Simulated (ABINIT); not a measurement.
## Beyond one shot: TlCl (Pm-3m)

Wanted: G0W0 and self-consistent gaps of TlCl (Pm-3m), with the cost of the cycles.

Main program and level: ABINIT 10.8.3; PBE and many-body steps on it, plane waves.

The database entry behind the starting cell differs from later determinations by our own check (0.1 to 0.3 % short, probably kX units), so it need not match the best structure at ambient conditions.

### Step 1. Starting point

It takes space group Pm-3m (No. 221, cubic). Conventional cell: a = 3.834 Å, b = 3.834 Å, c = 3.834 Å, α = 90.00°, β = 90.00°, γ = 90.00°. Nearest to Tl lie 8 Cl at 3.32 Å. Cl has 8 Tl at 3.32 Å nearest. Farther neighbours and most contacts between anions are not listed.

The cell and positions come from the Crystallography Open Database and are kept as given unless a step says otherwise. Spin-orbit coupling is left out unless a step names it.

### Step 2. Empty states on the mesh, 4×4×4 mesh, 60 bands

This step: ABINIT 10.8.3; DFT, PBE, plane waves, norm-conserving pseudopotentials.

The sums over transitions need many empty states on a uniform mesh; this step solves for them.

File run.abi:

```
acell 3*1.0 Angstrom
rprim 
  3.834000000000 0.000000000000 0.000000000000
  0.000000000000 3.834000000000 0.000000000000
  0.000000000000 0.000000000000 3.834000000000
ntypat 2
znucl 81 17
natom 2
typat 1 2
xred 
  0.000000000000 0.000000000000 0.000000000000
  0.500000000000 0.500000000000 0.500000000000
pp_dirpath "pseudos"
pseudos "Tl.upf, Cl.upf"
ecut 34
ngkpt 4 4 4
nshiftk 1
shiftk 0 0 0
kptopt 1
chksymbreak 0
iscf -2
irdden 1
istwfk *1
nband 60
nbdbuf 4
tolwfr 1e-09
nstep 60
prtvol 0
indata_prefix "in"
outdata_prefix "out"
tmpdata_prefix "tmp"
```

On the command line:

```
OMP_NUM_THREADS=1 mpirun -n 4 abinit run.abi > log
```

Numbers of over 12 decimals in the logs are rounded to 6 here.

The log of the run:

```text
.Version 10.8.3 of ABINIT. v10.8.2 released Aug 2026.

 Symmetries : space group Pm -3 m (#221); Bravais cP (primitive cubic)
[... echo of the input left out ...]
== DATASET  1 ==================================================================
-   mpi_nproc: 4, omp_nthreads: 1 (-1 if OMP is not activated)

--- !DatasetInfo
iteration_state: {dtset: 1, }
dimensions: {natom: 2, nkpt: 10, mband: 60, nsppol: 1, nspinor: 1, nspden: 1, mpw: 3695, }
cutoff_energies: {ecut:  34.0, pawecutdg:  -1.0, }
[...]
1.37374    1.43322    1.43322    1.43322    1.47366    1.47366    1.47366    1.49852
   1.49852    1.49852    1.54415    1.70757    1.74247    1.74247    1.75639    1.75639
   1.75639    1.82588    1.82588    1.82590
 prteigrs : prtvol=0 or 1, do not print more k-points.

== END DATASET(S) ==============================================================
================================================================================

 -outvars: echo values of variables after computation  --------
            nband          60
             nkpt          10
          spgroup         221
 [... the other variables as echoed above ...]

 Calculation completed.
```

Elapsed: 19 s, on 4 MPI ranks of Arm Neoverse V1, shared host; peak memory 0.28 GiB.

This step gave:

- gap: 2.082 eV
- k of the valence top: 0.5, 0, 0
- k of the conduction bottom: 0.5, 0, 0
- least direct gap: 2.082 eV
- k points computed: 10
- lowest point of the top converged band, above the valence top: 40.77 eV

On this mesh the gap is 2.082 eV.

The density comes from a self-consistent run that is not shown.

### Step 3. Screening, 4×4×4 mesh, 56 bands, screening to 108.8 eV

The RPA dielectric matrix is built and inverted for each q.

This step: RPA screening on PBE, plane waves, norm-conserving pseudopotentials.

Changes to run.abi since step 2:

```diff
@@ -20,10 +20,11 @@
 chksymbreak 0
-iscf -2
-irdden 1
 istwfk *1
-nband 60
-nbdbuf 4
-tolwfr 1e-09
-nstep 60
-prtvol 0
+occopt 1
+irdwfk 1
+optdriver 3
+nband 56
+ecuteps 4
+inclvkb 2
+awtr 1
+symchi 1
 indata_prefix "in"
```

The log of the run:

```text
.Version 10.8.3 of ABINIT. v10.8.2 released Aug 2026.

 Symmetries : space group Pm -3 m (#221); Bravais cP (primitive cubic)
[... echo of the input left out ...]
== DATASET  1 ==================================================================
-   mpi_nproc: 4, omp_nthreads: 1 (-1 if OMP is not activated)

--- !DatasetInfo
iteration_state: {dtset: 1, }
dimensions: {natom: 2, nkpt: 10, mband: 56, nsppol: 1, nspinor: 1, nspden: 1, mpw: 3695, }
cutoff_energies: {ecut:  34.0, pawecutdg:  -1.0, }
electrons: {nelect:   2.80000000E+01, charge:   0.00000000E+00, occopt:   1.00000000E+00, tsmear:   1.00000000E-02, }

 SCREENING: Calculation of the susceptibility and dielectric matrices

 Based on a program developped by R.W. Godby, V. Olevano, G. Onida, and L. Reining.
 Incorporated in ABINIT by V. Olevano, G.-M. Rignanese, and M. Torrent.
.Using double precision arithmetic ; gwpc =  8

[... cell and pseudopotentials left out ...]
--------------------------------------------------------------------------------

 ==== K-mesh for the wavefunctions ====
 Number of points in the irreducible wedge :    10
[... list of points left out ...]
 Together with 48 symmetry operations and time-reversal symmetry
 yields    64 points in the full Brillouin Zone.

 ==== Q-mesh for the screening function ====
 Number of points in the irreducible wedge :    10
[... list of points left out ...]
 Together with 48 symmetry operations and time-reversal symmetry
 yields    64 points in the full Brillouin Zone.

 setmesh: FFT mesh size selected  =    25x   25x   25
          total number of points  =        15625

 vcoul_init : cutoff-mode = AUXILIARY_FUNCTION
 q-points for optical limit:   1
     1)      0.000010    0.000020    0.000030

- screening: taking advantage of time-reversal symmetry
- Maximum band index for partially occupied states nbvw = 14
- Remaining bands to be divided among processors   nbcw = 42
- Number of bands treated by each node ~10

 Number of electrons calculated from density =   28.0000; Expected =   28.0000
 average of density, n =  0.073622
 r_s =    1.4801
 omega_plasma =   26.1733 [eV]

 calculating chi0 at frequencies [eV] :
  1    0.000000E+00    0.000000E+00
  2    0.000000E+00    2.617328E+01

--------------------------------------------------------------------------------
  q-point number  1        q = ( 0.000000, 0.000000, 0.000000) [r.l.u.]
--------------------------------------------------------------------------------
[... chi0 elements left out ...]
 For q-point:  0.000010 0.000020 0.000030
  dielectric constant =   5.5053
  dielectric constant without local fields =   6.4279

  Average fulfillment of the sum rule on Im[epsilon] for q-point    1 :     47.29  [%]
[... wings left out ...]
  q-point number  2        q = ( 0.250000, 0.000000, 0.000000) [r.l.u.]
--------------------------------------------------------------------------------
[... chi0 elements left out ...]
  Average fulfillment of the sum rule on Im[epsilon] for q-point    2 :     66.53  [%]

 [... 8 further q-points ...]
```

Run time: 15 s. Hardware: 4 MPI ranks; peak memory 0.65 GiB; 59 s of CPU time.

Numbers from this step:

```
ε∞ with local fields, on this mesh, along the program's q direction : 5.505
the same without local fields                                       : 6.428
plasma frequency                                                    : 26.17 eV
plane waves in the screening matrix                                 : 147
```

Local fields lower ε∞ by 14 %. On a Γ-centred mesh this coarse the value itself is usually too large, while a short band sum pulls it down.

### Step 4. G0W0

The self-energy is evaluated for the states that the input lists, and the levels follow from it, in one-shot runs by the linearised quasiparticle equation.

This step: G0W0 on PBE, plane waves, norm-conserving pseudopotentials.

Changes to run.abi since step 3:

```diff
@@ -23,8 +23,17 @@
 irdwfk 1
-optdriver 3
+optdriver 4
 nband 56
+gwcalctyp 0
+ecutsigx 34
+symsigma 1
+nkptgw 2
+kptgw 
+  0.5000000000 0.0000000000 0.0000000000
+  0.0000000000 0.0000000000 0.0000000000
+bdgw 
+  12 17
+  12 16
 ecuteps 4
-inclvkb 2
-awtr 1
-symchi 1
+irdscr 1
+ppmodel 1
 indata_prefix "in"
```

The log of the run:

```text
.Version 10.8.3 of ABINIT. v10.8.2 released Aug 2026.

 Symmetries : space group Pm -3 m (#221); Bravais cP (primitive cubic)
[... echo of the input left out ...]
== DATASET  1 ==================================================================
-   mpi_nproc: 4, omp_nthreads: 1 (-1 if OMP is not activated)

--- !DatasetInfo
iteration_state: {dtset: 1, }
dimensions: {natom: 2, nkpt: 10, mband: 56, nsppol: 1, nspinor: 1, nspden: 1, mpw: 3695, }
cutoff_energies: {ecut:  34.0, pawecutdg:  -1.0, }
electrons: {nelect:   2.80000000E+01, charge:   0.00000000E+00, occopt:   1.00000000E+00, tsmear:   1.00000000E-02, }

 SIGMA: Calculation of the GW corrections

 Based on a program developped by R.W. Godby, V. Olevano, G. Onida, and L. Reining.
 Incorporated in ABINIT by V. Olevano, G.-M. Rignanese, and M. Torrent.
.Using double precision arithmetic ; gwpc =  8

[... cell and pseudopotentials left out ...]
--------------------------------------------------------------------------------

 ==== K-mesh for the wavefunctions ====
 Number of points in the irreducible wedge :    10
[... list of points left out ...]
 Together with 48 symmetry operations and time-reversal symmetry
 yields    64 points in the full Brillouin Zone.

 ==== Q-mesh for screening function ====
 Number of points in the irreducible wedge :    10
[... list of points left out ...]
 Together with 48 symmetry operations and time-reversal symmetry
 yields    64 points in the full Brillouin Zone.

 vcoul_init : cutoff-mode = AUXILIARY_FUNCTION
 q-points for optical limit:   1
     1)      0.000010    0.000020    0.000030
 setmesh: FFT mesh size selected  =    40x   40x   40
          total number of points  =        64000

 Number of electrons calculated from density =   28.0000; Expected =   28.0000
 average of density, n =  0.073622
 r_s =    1.4801
 omega_plasma =   26.1733 [eV]

 === KS Band Gaps ===
  >>>> For spin  1
   Minimum direct gap =   2.0816 [eV], located at k-point      :   0.5000  0.0000  0.0000
   Fundamental gap    =   2.0816 [eV], Top of valence bands at :   0.5000  0.0000  0.0000
                                       Bottom of conduction at :   0.5000  0.0000  0.0000
 SIGMA fundamental parameters:
 PLASMON POLE MODEL  1
 number of plane-waves for SigmaX                 3695
 number of plane-waves for SigmaC and W            147
 number of plane-waves for wavefunctions          3695
 number of bands                                    56
 number of independent spin polarizations            1
 number of spinorial components                      1
 number of k-points in IBZ                          10
 number of q-points in IBZ                          10
 number of symmetry operations                      48
 number of k-points in BZ                           64
 number of q-points in BZ                           64
 number of frequencies for dSigma/dE                 9
 frequency step for dSigma/dE [eV]                0.25
 number of omega for Sigma on real axis              0
 max omega for Sigma on real axis  [eV]           0.00
 zcut for avoiding poles [eV]                     0.10

 EPSILON^-1 parameters (SCR file):
 dimension of the eps^-1 matrix on file            147
 dimension of the eps^-1 matrix used               147
 number of plane-waves for wavefunctions          3695
 number of bands                                    56
 number of q-points in IBZ                          10
 number of frequencies                               2
 number of real frequencies                          1
 number of imag frequencies                          1

 matrix elements of self-energy operator (all in [eV])

 Perturbative Calculation

--- !SelfEnergy_ee
iteration_state: {dtset: 1, }
kpoint     : [   0.500,    0.000,    0.000, ]
spin       : 1
KS_gap     :    2.082
QP_gap     :    3.162
Delta_QP_KS:    1.081
data: !SigmaeeData |
     Band     E0 <VxcDFT>   SigX SigC(E0)      Z dSigC/dE  Sig(E)    E-E0       E
       12   3.031 -14.475 -18.756   3.323   0.779  -0.284 -15.221  -0.746   2.286
       13   3.031 -14.475 -18.756   3.323   0.779  -0.284 -15.221  -0.746   2.286
       14   4.127 -14.751 -17.532   2.071   0.798  -0.253 -15.317  -0.566   3.561
       15   6.209  -9.276  -5.793  -2.867   0.835  -0.198  -8.762   0.514   6.723
       16  10.684 -10.266  -5.606  -3.447   0.828  -0.207  -9.262   1.004  11.688
       17  10.684 -10.266  -5.606  -3.447   0.828  -0.207  -9.262   1.004  11.688

--- !SelfEnergy_ee
iteration_state: {dtset: 1, }
kpoint     : [   0.000,    0.000,    0.000, ]
spin       : 1
KS_gap     :    9.325
QP_gap     :   10.699
Delta_QP_KS:    1.373
data: !SigmaeeData |
     Band     E0 <VxcDFT>   SigX SigC(E0)      Z dSigC/dE  Sig(E)    E-E0       E
       12   2.600 -13.758 -18.142   3.348   0.778  -0.285 -14.564  -0.807   1.794
       13   2.600 -13.758 -18.142   3.348   0.778  -0.285 -14.564  -0.807   1.794
       14   2.600 -13.758 -18.142   3.348   0.778  -0.285 -14.564  -0.807   1.794
       15  11.926  -8.940  -4.482  -3.772   0.827  -0.210  -8.373   0.567  12.493
       16  11.926  -8.940  -4.482  -3.772   0.827  -0.210  -8.373   0.567  12.493

== END DATASET(S) ==============================================================
================================================================================

 -outvars: echo values of variables after computation  --------
           etotal      0.0000000000E+00
            nband          56
             nkpt          10
          spgroup         221
 [... the other variables as echoed above ...]

 Calculation completed.
```

Run time: 5.9 s. Hardware: 4 MPI ranks; peak memory 0.68 GiB; 23 s of CPU time.

Numbers from this step:

```yaml
g0w0_gap_on_the_points_computed: 3.162 eV
starting_gap_on_the_mesh: 2.082 eV
k_of_the_valence_top: 0.5, 0, 0
k_of_the_conduction_bottom: 0.5, 0, 0
z_at_the_valence_top: 0.798
z_at_the_conduction_bottom: 0.835
least_direct_g0w0_gap_on_the_computed_points: 3.162 eV
```

The gap on the mesh goes from 2.08 eV to 3.16 eV, a correction of +1.08 eV.

### Step 5. QSGW, cycle 1

This step: QSGW on PBE, plane waves, norm-conserving pseudopotentials.

Changes to run.abi since step 4:

```diff
@@ -25,12 +25,28 @@
 nband 56
-gwcalctyp 0
+gwcalctyp 28
 ecutsigx 34
-symsigma 1
-nkptgw 2
+symsigma 0
+nkptgw 10
 kptgw 
+  0.0000000000 0.0000000000 0.0000000000
+  0.2500000000 0.0000000000 0.0000000000
   0.5000000000 0.0000000000 0.0000000000
-  0.0000000000 0.0000000000 0.0000000000
+  0.2500000000 0.2500000000 0.0000000000
+  0.5000000000 0.2500000000 0.0000000000
+  0.5000000000 0.5000000000 0.0000000000
+  0.2500000000 0.2500000000 0.2500000000
+  0.5000000000 0.2500000000 0.2500000000
+  0.5000000000 0.5000000000 0.2500000000
+  0.5000000000 0.5000000000 0.5000000000
 bdgw 
-  12 17
-  12 16
+  11 20
+  11 20
+  11 20
+  11 20
+  11 20
+  11 20
+  11 20
+  11 20
+  11 20
+  11 20
 ecuteps 4
@@ -38,2 +54,3 @@
 ppmodel 1
+rhoqpmix 0.3
 indata_prefix "in"
```

The log of the run:

```text
.Version 10.8.3 of ABINIT. v10.8.2 released Aug 2026.

 Symmetries : space group Pm -3 m (#221); Bravais cP (primitive cubic)
[... echo of the input left out ...]
== DATASET  1 ==================================================================
-   mpi_nproc: 4, omp_nthreads: 1 (-1 if OMP is not activated)

--- !DatasetInfo
iteration_state: {dtset: 1, }
dimensions: {natom: 2, nkpt: 10, mband: 56, nsppol: 1, nspinor: 1, nspden: 1, mpw: 3695, }
cutoff_energies: {ecut:  34.0, pawecutdg:  -1.0, }
electrons: {nelect:   2.80000000E+01, charge:   0.00000000E+00, occopt:   1.00000000E+00, tsmear:   1.00000000E-02, }

 SIGMA: Calculation of the GW corrections

 Based on a program developped by R.W. Godby, V. Olevano, G. Onida, and L. Reining.
 Incorporated in ABINIT by V. Olevano, G.-M. Rignanese, and M. Torrent.
.Using double precision arithmetic ; gwpc =  8

[... cell and pseudopotentials left out ...]
--------------------------------------------------------------------------------

 ==== K-mesh for the wavefunctions ====
 Number of points in the irreducible wedge :    10
[... list of points left out ...]
 Together with 48 symmetry operations and time-reversal symmetry
 yields    64 points in the full Brillouin Zone.

 ==== Q-mesh for screening function ====
 Number of points in the irreducible wedge :    10
[... list of points left out ...]
 Together with 48 symmetry operations and time-reversal symmetry
 yields    64 points in the full Brillouin Zone.

 vcoul_init : cutoff-mode = AUXILIARY_FUNCTION
 q-points for optical limit:   1
     1)      0.000010    0.000020    0.000030
 setmesh: FFT mesh size selected  =    40x   40x   40
          total number of points  =        64000

 Number of electrons calculated from density =   28.0000; Expected =   28.0000
[...]
spin       : 1
KS_gap     :    5.247
QP_gap     :    7.114
Delta_QP_KS:    1.867
data: !SigmaeeData |
     Band     E_DFT   <VxcDFT>   E(N-1)  <Hhartree>   SigX  SigC[E(N-1)]    Z     dSigC/dE  Sig[E(N)]  DeltaE  E(N)_pert E(N)_diago
[...]
--- !SelfEnergy_ee
iteration_state: {dtset: 1, }
kpoint     : [   0.500,    0.500,    0.500, ]
spin       : 1
KS_gap     :    4.557
QP_gap     :    6.353
Delta_QP_KS:    1.796
data: !SigmaeeData |
     Band     E_DFT   <VxcDFT>   E(N-1)  <Hhartree>   SigX  SigC[E(N-1)]    Z     dSigC/dE  Sig[E(N)]  DeltaE  E(N)_pert E(N)_diago
[...]
19    16.964   -10.446    16.964    27.410    -4.868    -4.770     1.000     0.000    -9.639     0.807    17.772    17.781
       20    16.964   -10.446    16.964    27.410    -4.868    -4.770     1.000     0.000    -9.639     0.807    17.772    17.781

 New Fermi energy :        1.882211E-01 Ha ,    5.121756E+00 eV

 === QP Band Gaps ===
  >>>> For spin  1
   Minimum direct gap =   3.4068 [eV], located at k-point      :   0.5000  0.0000  0.0000
   Fundamental gap    =   3.4068 [eV], Top of valence bands at :   0.5000  0.0000  0.0000
                                       Bottom of conduction at :   0.5000  0.0000  0.0000

 writing QP data on file : out_QPS

 Convergence of QP corrections
 >>>>> For spin  1 <<<<<
.  kptgw no:  1; Maximum DeltaE = (   0.000   0.000) for band index:  8
.  kptgw no:  2; Maximum DeltaE = (  -1.309   0.000) for band index:  1
.  kptgw no:  3; Maximum DeltaE = (   0.617   0.003) for band index: 10
[...]
.  kptgw no:  9; Maximum DeltaE = (  -1.048   0.000) for band index:  3
.  kptgw no: 10; Maximum DeltaE = (  -1.172   0.000) for band index:  2

== END DATASET(S) ==============================================================
================================================================================

 -outvars: echo values of variables after computation  --------
           etotal      0.0000000000E+00
            nband          56
             nkpt          10
          spgroup         221
 [... the other variables as echoed above ...]

 Calculation completed.
```

The job ended after 65 s (4 MPI ranks; peak memory 1 GiB).

Numbers from this step:

```yaml
quasiparticle_gap_on_the_mesh: 3.407 eV
gap_of_the_density_functional_on_the_mesh: 2.082 eV
k_of_the_valence_top: 0.5, 0, 0
k_of_the_conduction_bottom: 0.5, 0, 0
z_at_the_valence_top: 1
z_at_the_conduction_bottom: 1
least_direct_quasiparticle_gap_on_the_computed_points: 3.407 eV
```

Against G0W0 in ABINIT (4×4×4 mesh, 56 bands, screening to 108.8 eV, Godby-Needs plasmon pole), the gap moves by +0.245 eV.

[end of part 1 of 4]

[Paths, hosts, dates, memory and timing lines, banners, echoed tables and standing remarks are left out of the program output.]

[Logs are printed without paths, hosts, clocks, repeated set-up lines and the standing remarks that a program may print on its own settings, such as how far it seeks lower states.]

[Runs of the session that timed out or met a known fault of the program may be left out.]

[Hosts, paths, dates, database ids (printed as entryN), source tags and the programs' standing remarks are cut or masked in the printed files.]

[G0W0 gaps are taken among the corrected bands and points alone; a level outside them can change the order at an edge.]

[Where the unnamed code stands beside ABINIT at settings called matched, ABINIT's density can come from a denser mesh and the files from another edition; pairs whose starting gaps differed by over 0.03 eV were left out, so agreement reads better than it is.]
